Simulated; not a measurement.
## Liquid Al2O3 at 2400 K (135 atoms): a reference run and its variants

Density of this cell: 2.92 g/cm³. The cell holds 135 atoms: 54 Al and 81 O. Its edges and angles: a = 11.608 Å, b = 11.608 Å, c = 11.608 Å, α = 90.0°, β = 90.0°, γ = 90.0°. 135 atoms (54 Al, 81 O) placed at random at 2.92 g/cm³, melted at 4500 K for 20 ps at fixed volume with the Morse and Coulomb pair potential with partial charges (Pedone, Malavasi, Menziani, Cormack and Segre, J. Phys. Chem. B 110, 11780 (2006)). Snapshot at the end of a hold of 20 ps at 2400 K and fixed volume. The starting density is a measured one.

Geometry: as built.

Reference run: Kohn-Sham DFT, PBE, PAW (set soft_2), plane waves, cutoff 420 eV, Γ point, fermi-dirac smearing of 0.207 eV.

| Property | Result |
| --- | --- |
| r.m.s. force component | 2.475 eV/Å |
| pressure | 7.382 GPa |
| gap (highest filled to lowest empty level) | 1.273 eV |
| SCF cycles | 10 |
| time | 11 s on 8 threads of Intel Xeon Platinum 8488C (Sapphire Rapids), shared host |

**Question.** The same geometry is run again with each of these changes. How far do the results move, and how long does each run take?
- cutoff 600 eV
- cutoff 500 eV
- dispersion D3(BJ)
- functional PBE0
- k-mesh 2×2×2
- functional HSE06

Differences are against the plane-wave reference (Kohn-Sham DFT, PBE, PAW (set soft_2), plane waves), whose r.m.s. force component is 2.48 eV/Å. Energies are set beside the reference only for runs with its functional, potentials and electron count. The program adds a Pulay correction for the finite basis to its stress, so pressure follows the cutoff otherwise than in a code without one. Times are for 8 threads of Intel Xeon Platinum 8488C (Sapphire Rapids), shared host. The reference's time includes grids, which some other runs skip.

```csv
run,"Δ force, r.m.s. (meV/Å)",share of r.m.s. force (%),Δ energy (meV/atom),Δ pressure (GPa),Δ gap (eV),cycles,time,host memory (GiB)
reference,-,-,-,-,-,10,11 s,2.3
cutoff 600 eV,0.771,0.0311,-3.46,0.0058,4.0e-4,10,16 s,3.6
cutoff 500 eV,0.879,0.0355,-3.05,0.015,5.0e-4,10,12 s,2.9
dispersion D3(BJ),4.70,0.190,-,-2.47,0,10,9.9 s,2.3
functional PBE0,176,7.12,-,-5.63,2.04,27,2.5 min,6.4
k-mesh 2×2×2,10.8,0.436,-0.948,4.0e-4,-,10,1.8 min,12
functional HSE06,174,7.02,-,-5.54,1.30,27,2.4 min,6.4
```

Among the changes of functional, dispersion, potentials or spin set against this reference, functional PBE0 moves the forces most, by 176 meV/Å r.m.s. (7.1 %). Among numerical settings the force difference runs from 0.77 meV/Å (cutoff 600 eV) to 11 meV/Å (k-mesh 2×2×2). The gap changes by +2.04 eV with PBE0. 

[Logs are printed without paths, hosts, clocks, repeated set-up lines and the standing remarks that a program may print on its own settings, such as how far it seeks lower states.]

[Hosts, paths, dates, database ids (printed as entryN), source tags and the programs' standing remarks are cut or masked in the printed files.]
